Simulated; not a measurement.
## La2O3 (P-3m1): V_La, q = −3

One charge state (−3) of a vacancy in La2O3 (P-3m1), run in a cell of 90 host atoms with 1 La taken out.

Main program and level: unnamed code; plane-wave PAW DFT, PBEsol; relaxation and single points of a defect supercell at fixed charge in a uniform background.

## (1) The structure

The cell holds 89 atoms: 35 La and 54 O. Cell: a = 11.719 Å, b = 11.719 Å, c = 12.082 Å, α = 90.0°, β = 90.0°, γ = 120.0°. It derives from La2O3 (space group P-3m1). Nearest the centre at fractional (0.556, 0.444, 0.377): O73 at 2.35 Å, O34 at 2.35 Å, O43 at 2.35 Å, O42 at 2.42 Å, O79 at 2.70 Å, O89 at 2.70 Å, O49 at 2.70 Å, O47 at 3.62 Å. The cell carries charge −3.

Structure file:

```xyz
89
Lattice="11.7186 0.0000 0.0000 -5.8593 10.1486 0.0000 0.0000 0.0000 12.0821" Properties=species:S:1:pos:R:3 pbc="T T T"
La    1.9531    1.1276    4.5587
La    0.0000    2.2552    1.4823
O     1.9531    1.1276    2.1385
O     0.0000    2.2552    3.9025
O     0.0000    0.0000    0.0000
La    1.9531    1.1276   10.5997
La    0.0000    2.2552    7.5234
O     1.9531    1.1276    8.1795
O     0.0000    2.2552    9.9435
O     0.0000    0.0000    6.0410
La    0.0000    4.5105    4.5587
La   -1.9531    5.6381    1.4823
O     0.0000    4.5105    2.1385
O    -1.9531    5.6381    3.9025
O    -1.9531    3.3829    0.0000
La    0.0000    4.5105   10.5997
La   -1.9531    5.6381    7.5234
O     0.0000    4.5105    8.1795
O    -1.9531    5.6381    9.9435
O    -1.9531    3.3829    6.0410
La   -1.9531    7.8934    4.5587
La   -3.9062    9.0210    1.4823
O    -1.9531    7.8934    2.1385
O    -3.9062    9.0210    3.9025
O    -3.9062    6.7657    0.0000
La   -1.9531    7.8934   10.5997
La   -3.9062    9.0210    7.5234
O    -1.9531    7.8934    8.1795
O    -3.9062    9.0210    9.9435
O    -3.9062    6.7657    6.0410
La    5.8593    1.1276    4.5587
La    3.9062    2.2552    1.4823
O     5.8593    1.1276    2.1385
O     3.9062    2.2552    3.9025
O     3.9062    0.0000    0.0000
La    5.8593    1.1276   10.5997
La    3.9062    2.2552    7.5234
O     5.8593    1.1276    8.1795
O     3.9062    2.2552    9.9435
O     3.9062    0.0000    6.0410
La    1.9531    5.6381    1.4823
O     3.9062    4.5105    2.1385
O     1.9531    5.6381    3.9025
O     1.9531    3.3829    0.0000
La    3.9062    4.5105   10.5997
La    1.9531    5.6381    7.5234
O     3.9062    4.5105    8.1795
O     1.9531    5.6381    9.9435
O     1.9531    3.3829    6.0410
La    1.9531    7.8934    4.5587
La    0.0000    9.0210    1.4823
O     1.9531    7.8934    2.1385
O     0.0000    9.0210    3.9025
O     0.0000    6.7657    0.0000
La    1.9531    7.8934   10.5997
La    0.0000    9.0210    7.5234
O     1.9531    7.8934    8.1795
O     0.0000    9.0210    9.9435
O     0.0000    6.7657    6.0410
La    9.7655    1.1276    4.5587
La    7.8124    2.2552    1.4823
O     9.7655    1.1276    2.1385
O     7.8124    2.2552    3.9025
O     7.8124    0.0000    0.0000
La    9.7655    1.1276   10.5997
La    7.8124    2.2552    7.5234
O     9.7655    1.1276    8.1795
O     7.8124    2.2552    9.9435
O     7.8124    0.0000    6.0410
La    7.8124    4.5105    4.5587
La    5.8593    5.6381    1.4823
O     7.8124    4.5105    2.1385
O     5.8593    5.6381    3.9025
O     5.8593    3.3829    0.0000
La    7.8124    4.5105   10.5997
La    5.8593    5.6381    7.5234
O     7.8124    4.5105    8.1795
O     5.8593    5.6381    9.9435
O     5.8593    3.3829    6.0410
La    5.8593    7.8934    4.5587
La    3.9062    9.0210    1.4823
O     5.8593    7.8934    2.1385
O     3.9062    9.0210    3.9025
O     3.9062    6.7657    0.0000
La    5.8593    7.8934   10.5997
La    3.9062    9.0210    7.5234
O     5.8593    7.8934    8.1795
O     3.9062    9.0210    9.9435
O     3.9062    6.7657    6.0410
```

Known beforehand: the electronic dielectric constant, (4.91, 4.91, 4.84), and the static one, (26.30, 26.30, 27.07), computed on the host (DFPT, PBEsol).

The cell's shortest repeat is 11.7 Å.

## (2) Relaxation, PBEsol

Each atom starts 0.05 Å or so off its site in a random direction: a symmetric start keeps its symmetry, and would miss off-centre moves and Jahn–Teller distortions. Forces are taken at one point at (¼, ¼, ¼). The cell holds 3 electrons more than the neutral one, with a uniform background that keeps it neutral on the whole.

Contents of qm3.relax/input.yaml:

```yaml
crystal:
  lattice:
    - [3.90620401, -3.0e-08, 0.0]
    - [-1.95310198, 3.38287192, 0.0]
    - [0.0, 0.0, 6.04102513]
  atoms:
    - { symbol: La, position: [0.66666667, 0.33333333, 0.75461999] }
    - { symbol: La, position: [0.33333333, 0.66666667, 0.24538001] }
    - { symbol: O, position: [0.66666667, 0.33333333, 0.35399673] }
    - { symbol: O, position: [0.33333333, 0.66666667, 0.64600327] }
    - { symbol: O, position: [0.0, 0.0, 0.0] }
  supercell: [3, 3, 2]
  defects: [{ vacancy: 40 }]
total_charge: -3
basis:
  ecutwfc: 420
  xc_grid: 2
hamiltonian:
  xc: pbesol
  pseudopotentials: { kind: paw, paw: { folder: soft_1 }, xc_functional: pbe }
kpoints:
  mp_grid: { grid: [1, 1, 1], shift: [0.25, 0.25, 0.25] }
scf:
  occupations: { method: fixed }
  max_iter: 80
output:
  forces: true
  charged_corrections: { epsilon: [4.91, 4.91, 4.84], static_epsilon: [26.3, 26.3, 27.07] }
relax:
  f_tol: 0.02
  max_steps: 80
  random_displacement: { amplitude: 0.05, seed: 3939 }
checkpoint:
  write: "../qm3.relax.run"
  compress: false
  write_wavefunctions: true
  write_every: 100000
```

On the command line:

```
dft run input.yaml --threads 32 --pin off --max-ram 56524MiB --backend cuda --events-out ev --progress --plain --runs-dir out --max-vram 78GiB
```

Numbers of over 12 decimals in the logs are rounded to 6 here.

The program printed:

```text
[... repeated set-up lines and file paths are left out, and long positions are rounded to six places ...]
Engine: dft, aarch64-unknown-linux-gnu
Pseudopotentials: kind: paw
Pseudopotential: La, paw, valence charge 11, recommended cutoff 420 eV (normal), soft_1/La.paw
Pseudopotential: O, paw, valence charge 6, recommended cutoff 420 eV (normal), soft_1/O.paw
Functional definition: PBEsol
  exchange = pbesol_x
  correlation = pbesol_c
[...]
Crystal: 89 atoms, lattice volume = 1436.890 Å³
Basis set: ecut = 420 eV, 28079 PW (Γ), exchange–correlation on 160×160×162 points (8 copies of the dense FFT grid, shifted against one another)
Bands: 445, of which v1, the nominal top of the filled ones, is band 356 counted from 1 (355 counted from 0)
Symmetry: 1 space group operations
k-points: 1
Non-local potential: La, projectors of the file, l = 0: 3, l = 1: 2, l = 2: 2, l = 3: 3
Non-local potential: O, projectors of the file, l = 0: 2, l = 1: 2, l = 2: 1
PAW form: soft (Blöchl's): semilocal exchange-correlation on the pseudo side does not see the compensation charge
PAW frozen core: La, regenerated for the run's functional, and the local potential with it (the file was generated under x = pbe(κ = 0.804, μ = 0.219515), c = pbe(β = 0.066725))
PAW frozen core: O, regenerated for the run's functional, and the local potential with it (the file was generated under x = pbe(κ = 0.804, μ = 0.219515), c = pbe(β = 0.066725))
PAW one-centre angular grid: La, 590 points (default); XC on 64 Gauss nodes
PAW one-centre angular grid: O, 110 points (default); XC on 64 Gauss nodes
Initial density: superposition of atomic densities (chi_scale 0.1, normalization cell, long waves kept (reshape's long-wave potential 0.40 eV rms))
Initial wavefunctions: pseudopotential atomic-orbital guess
[...]
Functional: x = pbesol(κ = 0.804, μ = 0.123457), c = pbesol(β = 0.046)
SCF iter   1: F=—  HF=-246081.972582 eV  |F-HF|=—  |Δ(HF+E_count)|=         —  Δρ=8.71e-2  dr2=1.15e2  ethr=3.10e-3  ⟨swp⟩=5.0  Hψ=1639  notcnv=0  defer=76
preconditioner: auto → Resta (q_TF=auto, 2.427 Å⁻¹)  ε∞=5.8  [insulator: Δε(μ)=0.585 eV  Ē_g=11.310 eV  n_scr=362 (ndim 8)  ℏωp=24.8 eV  f_vac=0.002  ε∞_Penn≈5.8]
SCF iter   2: F=—  HF=-246070.480821 eV  |F-HF|=—  |Δ(HF+E_count)|=    1.15e1  Δρ=4.76e-2  dr2=3.55e1  ethr=3.10e-3  ⟨swp⟩=5.0  Hψ=1100  notcnv=0  defer=83
[...]
SCF iter  12: F=-246065.425216 eV  HF=-246065.425218 eV  |F-HF|=1.52e-6  |Δ(HF+E_count)|=   1.97e-5  Δρ=2.40e-5  dr2=8.14e-6  ethr=1.40e-9  ⟨swp⟩=6.0  Hψ=1552  notcnv=0
SCF 1 converged in 12 iterations: F = -246065.425216 eV  dr2 = 8.14e-6
  greatest PAW one-centre occupation: 0.971 electrons in one spin orbital (limit 2), on the La atom at site 45 (counted from 0), in its partial waves of l = 0
relax step   1: F+E_penalty+E_count = -246065.42521616 eV  Δ(F+E_penalty+E_count) = +0.000e0 eV  max|allowed force component| = 2.477e0 eV/Å  Δτ_max = 0.0000 Å  (12 SCF iters, dr2 threshold 1.00e-5 eV, accepted)
[... the SCF cycles and remarks between the steps are left out from here to the last step ...]
relax step   2: F+E_penalty+E_count = -246068.62347010 eV  Δ(F+E_penalty+E_count) = -3.198e0 eV  max|allowed force component| = 1.185e0 eV/Å  Δτ_max = 0.1976 Å  (8 SCF iters, dr2 threshold 1.00e-4 eV, accepted)
relax step   3: F+E_penalty+E_count = -246069.29959256 eV  Δ(F+E_penalty+E_count) = -6.761e-1 eV  max|allowed force component| = 5.093e-1 eV/Å  Δτ_max = 0.2000 Å  (6 SCF iters, dr2 threshold 8.77e-5 eV, accepted)
relax step   4: F+E_penalty+E_count = -246069.57208329 eV  Δ(F+E_penalty+E_count) = -2.725e-1 eV  max|allowed force component| = 1.657e-1 eV/Å  Δτ_max = 0.2000 Å  (7 SCF iters, dr2 threshold 4.80e-5 eV, accepted)
relax step   5: F+E_penalty+E_count = -246069.62540872 eV  Δ(F+E_penalty+E_count) = -5.333e-2 eV  max|allowed force component| = 1.082e-1 eV/Å  Δτ_max = 0.2000 Å  (8 SCF iters, dr2 threshold 2.91e-6 eV, accepted)
relax step   6: F+E_penalty+E_count = -246069.63531144 eV  Δ(F+E_penalty+E_count) = -9.903e-3 eV  max|allowed force component| = 4.471e-2 eV/Å  Δτ_max = 0.0718 Å  (7 SCF iters, dr2 threshold 1.24e-6 eV, accepted)
[...]
SCF 7 converged in 7 iterations: F = -246069.636033 eV  dr2 = 2.27e-8
relax step   7: F+E_penalty+E_count = -246069.63603350 eV  Δ(F+E_penalty+E_count) = -7.221e-4 eV  max|allowed force component| = 5.003e-3 eV/Å  Δτ_max = 0.0152 Å  (7 SCF iters, accepted)
[...]
SCF converged after 7 iterations
[...]
- { symbol: O, position: [0.557994, 0.110156, 0.176176] }
    - { symbol: O, position: [0.437783, 0.208565, 0.317446] }
    - { symbol: O, position: [0.333675, 7.88475140391585e-6, 0.003372] }
    - { symbol: La, position: [0.557081, 0.113573, 0.877938] }
    - { symbol: La, position: [0.447109, 0.227068, 0.618915] }
    - { symbol: O, position: [0.551323, 0.109551, 0.679961] }
    - { symbol: O, position: [0.446830, 0.226530, 0.826170] }
    - { symbol: O, position: [0.333003, -0.000843, 0.501072] }
    - { symbol: La, position: [0.442812, 0.557335, 0.127544] }
    - { symbol: O, position: [0.555688, 0.444470, 0.111065] }
    - { symbol: O, position: [0.437788, 0.562389, 0.317337] }
    - { symbol: O, position: [0.311259, 0.322191, -0.006820] }
    - { symbol: La, position: [0.555684, 0.444586, 0.888793] }
    - { symbol: La, position: [0.447206, 0.552994, 0.618776] }
    - { symbol: O, position: [0.555732, 0.444462, 0.677357] }
    - { symbol: O, position: [0.446841, 0.553347, 0.826175] }
    - { symbol: O, position: [0.310348, 0.321827, 0.513651] }
    - { symbol: La, position: [0.555885, 0.774024, 0.377615] }
    - { symbol: La, position: [0.445100, 0.889049, 0.123925] }
    - { symbol: O, position: [0.558002, 0.781176, 0.176083] }
    - { symbol: O, position: [0.445048, 0.889034, 0.324036] }
    - { symbol: O, position: [0.333516, 0.666665, 0.003568] }
    - { symbol: La, position: [0.557138, 0.776916, 0.877901] }
    - { symbol: La, position: [0.445501, 0.889188, 0.624135] }
    - { symbol: O, position: [0.551354, 0.775061, 0.680000] }
    - { symbol: O, position: [0.443561, 0.888266, 0.825614] }
    - { symbol: O, position: [0.333043, 0.667189, 0.501159] }
    - { symbol: La, position: [0.889081, 0.111107, 0.377959] }
    - { symbol: La, position: [0.778844, 0.221289, 0.120961] }
    - { symbol: O, position: [0.889086, 0.111105, 0.177760] }
    - { symbol: O, position: [0.778782, 0.221368, 0.322565] }
    - { symbol: O, position: [0.668215, 0.000690, -0.000317] }
    - { symbol: La, position: [0.889006, 0.111213, 0.874431] }
    - { symbol: La, position: [0.777349, 0.222851, 0.622510] }
    - { symbol: O, position: [0.889008, 0.111182, 0.678077] }
    - { symbol: O, position: [0.778703, 0.221474, 0.821044] }
    - { symbol: O, position: [0.666262, -0.000334, 0.503464] }
    - { symbol: La, position: [0.885051, 0.444260, 0.377691] }
    - { symbol: La, position: [0.781622, 0.557196, 0.127591] }
    - { symbol: O, position: [0.890071, 0.442184, 0.176199] }
    - { symbol: O, position: [0.791626, 0.562380, 0.317476] }
    - { symbol: O, position: [0.678060, 0.322243, -0.006776] }
    - { symbol: La, position: [0.886666, 0.443145, 0.877945] }
    - { symbol: La, position: [0.773118, 0.553057, 0.618901] }
    - { symbol: O, position: [0.890650, 0.448870, 0.679964] }
    - { symbol: O, position: [0.773672, 0.553346, 0.826144] }
    - { symbol: O, position: [0.678535, 0.321653, 0.513390] }
    - { symbol: La, position: [0.885087, 0.773891, 0.377584] }
    - { symbol: La, position: [0.778843, 0.890455, 0.120965] }
    - { symbol: O, position: [0.890093, 0.781000, 0.176035] }
    - { symbol: O, position: [0.778772, 0.890262, 0.322536] }
    - { symbol: O, position: [0.677961, 0.688840, -0.006897] }
    - { symbol: La, position: [0.886583, 0.776886, 0.877930] }
    - { symbol: La, position: [0.777383, 0.887539, 0.622462] }
    - { symbol: O, position: [0.890630, 0.775071, 0.680007] }
    - { symbol: O, position: [0.778771, 0.890345, 0.821034] }
    - { symbol: O, position: [0.678340, 0.689860, 0.513609] }
```

Wall time 6.2 s (1 × NVIDIA GB200 with 32 threads of Arm Neoverse V2, shared host); peak memory 1.8 GiB; 21 s of CPU time.

The steps of the relaxation:

```tsv
step	energy less that of the first step (eV)	largest force component (eV/Å)
1	0.0000	2.4774
2	-3.1983	1.1846
3	-3.8744	0.5093
4	-4.1469	0.1657
5	-4.2002	0.1082
6	-4.2101	0.0447
7	-4.2108	0.0050
```

The atoms that moved most (Å, from the sites as typed, ahead of the random displacement, the mean shift of all atoms taken out):

```tsv
atom	dx	dy	dz	length
O42	-0.001	0.000	-0.798	0.798
O49	-0.204	-0.117	0.163	0.286
O89	-0.001	0.235	0.163	0.286
O79	0.205	-0.119	0.160	0.286
O74	0.196	-0.113	-0.084	0.241
O44	-0.196	-0.113	-0.084	0.241
O84	0.000	0.225	-0.085	0.241
O43	-0.120	0.069	-0.070	0.156
```

The largest force component ends at 0.0050 eV/Å, within the tolerance of 0.02 eV/Å. The energy fell by 4.21 eV, counted from the randomly displaced start.

The atoms nearest to the centre after the run:

```tsv
atom	distance (Å)
O43	2.499
O34	2.501
O73	2.503
O49	2.984
O89	2.986
O79	2.987
O42	3.217
O47	3.625
La46	3.655
La37	3.659
La76	3.660
```

## (3) Levels and charges at this geometry

Defect states can disperse in a cell of this size, so the energy is taken again at a 2×2×2 shifted mesh, on the relaxed structure. This run also reports how far each state near the gap is spread.

The sampling is now a 2×2×2 shifted mesh.

Contents of qm3.point/input.yaml:

```yaml
crystal:
  checkpoint: "../qm3.relax.run"
  host: checkpoint
total_charge: -3
basis:
  ecutwfc: 420
  xc_grid: 2
hamiltonian:
  xc: pbesol
  pseudopotentials: { kind: paw, paw: { folder: soft_1 }, xc_functional: pbe }
kpoints:
  mp_grid: { grid: [2, 2, 2], shift: [0.5, 0.5, 0.5] }
scf:
  occupations: { method: fermi_dirac, width: 0.01 }
  max_iter: 80
output:
  forces: true
  eigenvalues: true
  charged_corrections:
    epsilon: [4.91, 4.91, 4.84]
    static_epsilon: [26.3, 26.3, 27.07]
    defect_position: [0.555556, 0.444444, 0.37731]
  eigenstates: { localisation: true }
  populations: true
  band_densities: [{ bands: [v1, v1] }, { bands: [c1, c1] }]
  write_density: true
  write_potential: true
  volumetric_format: npy
  elf: true
checkpoint:
  read: "../qm3.relax.run"
  write: "../qm3.point.run"
  compress: false
  write_wavefunctions: false
  write_every: 100000
```

The program printed:

```text
crystal.checkpoint: the structure is that of <dir>, a `relax` run, at its step 7: its result, under pbesol at a charge of -3 e; 89 atoms read, 0 with a starting moment; crystal.structure_sha256 for th [...]
[...]
Crystal: 89 atoms, lattice volume = 1436.890 Å³
Basis set: ecut = 420 eV, 28079 PW (Γ), exchange–correlation on 160×160×162 points (8 copies of the dense FFT grid, shifted against one another)
Bands: 445, of which v1, the nominal top of the filled ones, is band 356 counted from 1 (355 counted from 0)
[...]
SCF iter   2: F=—  HF=-246069.665586 eV  |F-HF|=—  |Δ(HF+E_count)|=   1.60e-3  Δρ=5.14e-5  dr2=2.60e-5  ethr=1.68e-8  ⟨swp⟩=2.5  Hψ=2922  notcnv=0  defer=4
[...]
SCF iter   5: F=—  HF=-246069.667211 eV  |F-HF|=—  |Δ(HF+E_count)|=   1.99e-7  Δρ=5.33e-6  dr2=3.70e-7  ethr=1.40e-11  ⟨swp⟩=31.8  Hψ=23957  notcnv=0
SCF iter   6: F=-246069.667211 eV  HF=-246069.667211 eV  |F-HF|=9.43e-9  |Δ(HF+E_count)|=   5.07e-8  Δρ=7.93e-7  dr2=1.63e-8  ethr=1.40e-11  ⟨swp⟩=7.5  Hψ=12680  notcnv=0
SCF 1 converged in 6 iterations: F = -246069.667211 eV  dr2 = 1.63e-8
[...]
SCF converged after 6 iterations
[...]
--- Löwdin populations: 89 sites ---
[...]
spilling = 0.002235 (of n_electrons = 712.000000)
--- Band densities, each state counted as filled ---
[...]
```

The job ended after 5.3 s (1 × NVIDIA GB200 with 32 threads; peak memory 3.4 GiB).

In the SCF lines HF is the Harris–Foulkes energy and dr2 the Hartree energy of the density residual, in eV; the loop may stop once dr2 is under the threshold and the program's other checks hold. Hψ counts applications of the Hamiltonian.

Under PBEsol at a 2×2×2 shifted mesh the largest force component on this structure is 0.01 eV/Å.

From eigenstates.tsv, first k-point; energies on the run's zero. The participation number counts the atoms that a state is spread over, of 89; bands count from 0.

```tsv
spin	band	energy (eV)	occupation	participation	largest share on	share
both	350	9.383	2.00	35.6	O89	0.08
both	351	9.399	2.00	41.8	O49	0.06
both	352	9.422	2.00	34.6	O74	0.08
both	353	9.502	2.00	31.4	O79	0.08
both	354	9.556	2.00	8.7	O79	0.26
both	355	9.579	2.00	9.5	O89	0.21
both	356	13.333	0.00	71.1	La2	0.03
both	357	13.370	0.00	64.3	La71	0.03
both	358	13.413	0.00	69.9	La12	0.03
both	359	13.479	0.00	58.6	La12	0.04
both	360	13.498	0.00	64.0	La22	0.04
```

Under PBEsol at the first k-point of a 2×2×2 shifted mesh, the highest filled state is spread over 10 of 89 atoms, and the lowest empty one, 3.75 eV above it, is spread over 71 of 89 atoms.

From the caveats of place-levels on the PBEsol run of this state at a 2×2×2 shifted mesh, each cut to its opening words:

- charge −3: it parts from the run at its places by a charge that spreads by about 4.5 Å along one vector (2.1 Å or more is wide), by its potential at epsilon [4.91, 4.91, [...]
- charge −3: its alignment with the host at atomic sites is doubtful: the mean over the far sites moves by -0.0593 eV from their farther parts to their nearer, more than [...]
- charge −3: the far atoms show a dipole or second moment of the defect's charge, for which the correction takes or leaves out 0.055 eV: further moments aren't read, and [...]
- charge −3: its displacements don't fall off away from the defect: farther atoms stand 0.026 Å off the host's places

## (4) Summary of results

```yaml
charge: −3
total_moment: none, the run has no spin polarisation
energy_gained_in_the_first_finished_relaxation_of_this_state_as_set_up: 4.21 eV, from the randomly displaced start
largest_displacement_from_the_ideal_sites: 0.80 Å
atoms_nearest_to_the_centre: O 2.50, O 2.50, O 2.50, O 2.98, O 2.99, O 2.99 Å
highest_filled_state_at_the_first_k_point: spread over 10 of 89 atoms
lowest_empty_state_at_the_first_k_point: 3.75 eV above it, spread over 71 of 89 atoms
```

**Reading.** At charge −3 the cell relaxes by 4.21 eV from its start (a figure that depends in part on that start) in its first finished relaxation; after the last one (PBEsol) atoms stand up to 0.80 Å from the ideal sites; at the first k-point the highest filled state is spread over 10 of 89 atoms and the lowest empty one lies 3.75 eV above it. place-levels (PBEsol) holds charge −3 at 0 μB, and puts (−2/−3) at 0.31 eV above the valence top, with a gap of 3.77 eV. The energy fell by 4.211 eV from the randomly displaced start; against the sites as typed, O42 ends farthest off, by 0.80 Å, once the mean shift is taken out. Against a neutral run at the same places, place-levels reads the difference in charge as wide (4.51 Å where it is widest against the cell, wide from 2.09 Å); the carrier so read can be that of either run. Keep in mind: PBEsol makes the gap too small and tends to spread out bound carriers; spin–orbit coupling, which can matter with heavy atoms, is left out.

[Logs are printed without paths, hosts, clocks, repeated set-up lines and the standing remarks that a program may print on its own settings, such as how far it seeks lower states.]

[Hosts, paths, dates, database ids (printed as entryN), source tags and the programs' standing remarks are cut or masked in the printed files.]

[A defect's name tells the site on which it was built; relaxed atoms can leave that site.]

[For some hosts the program warned that the k-mesh of the response run may be too coarse for force constants and the static dielectric constant; such warnings are not shown here.]
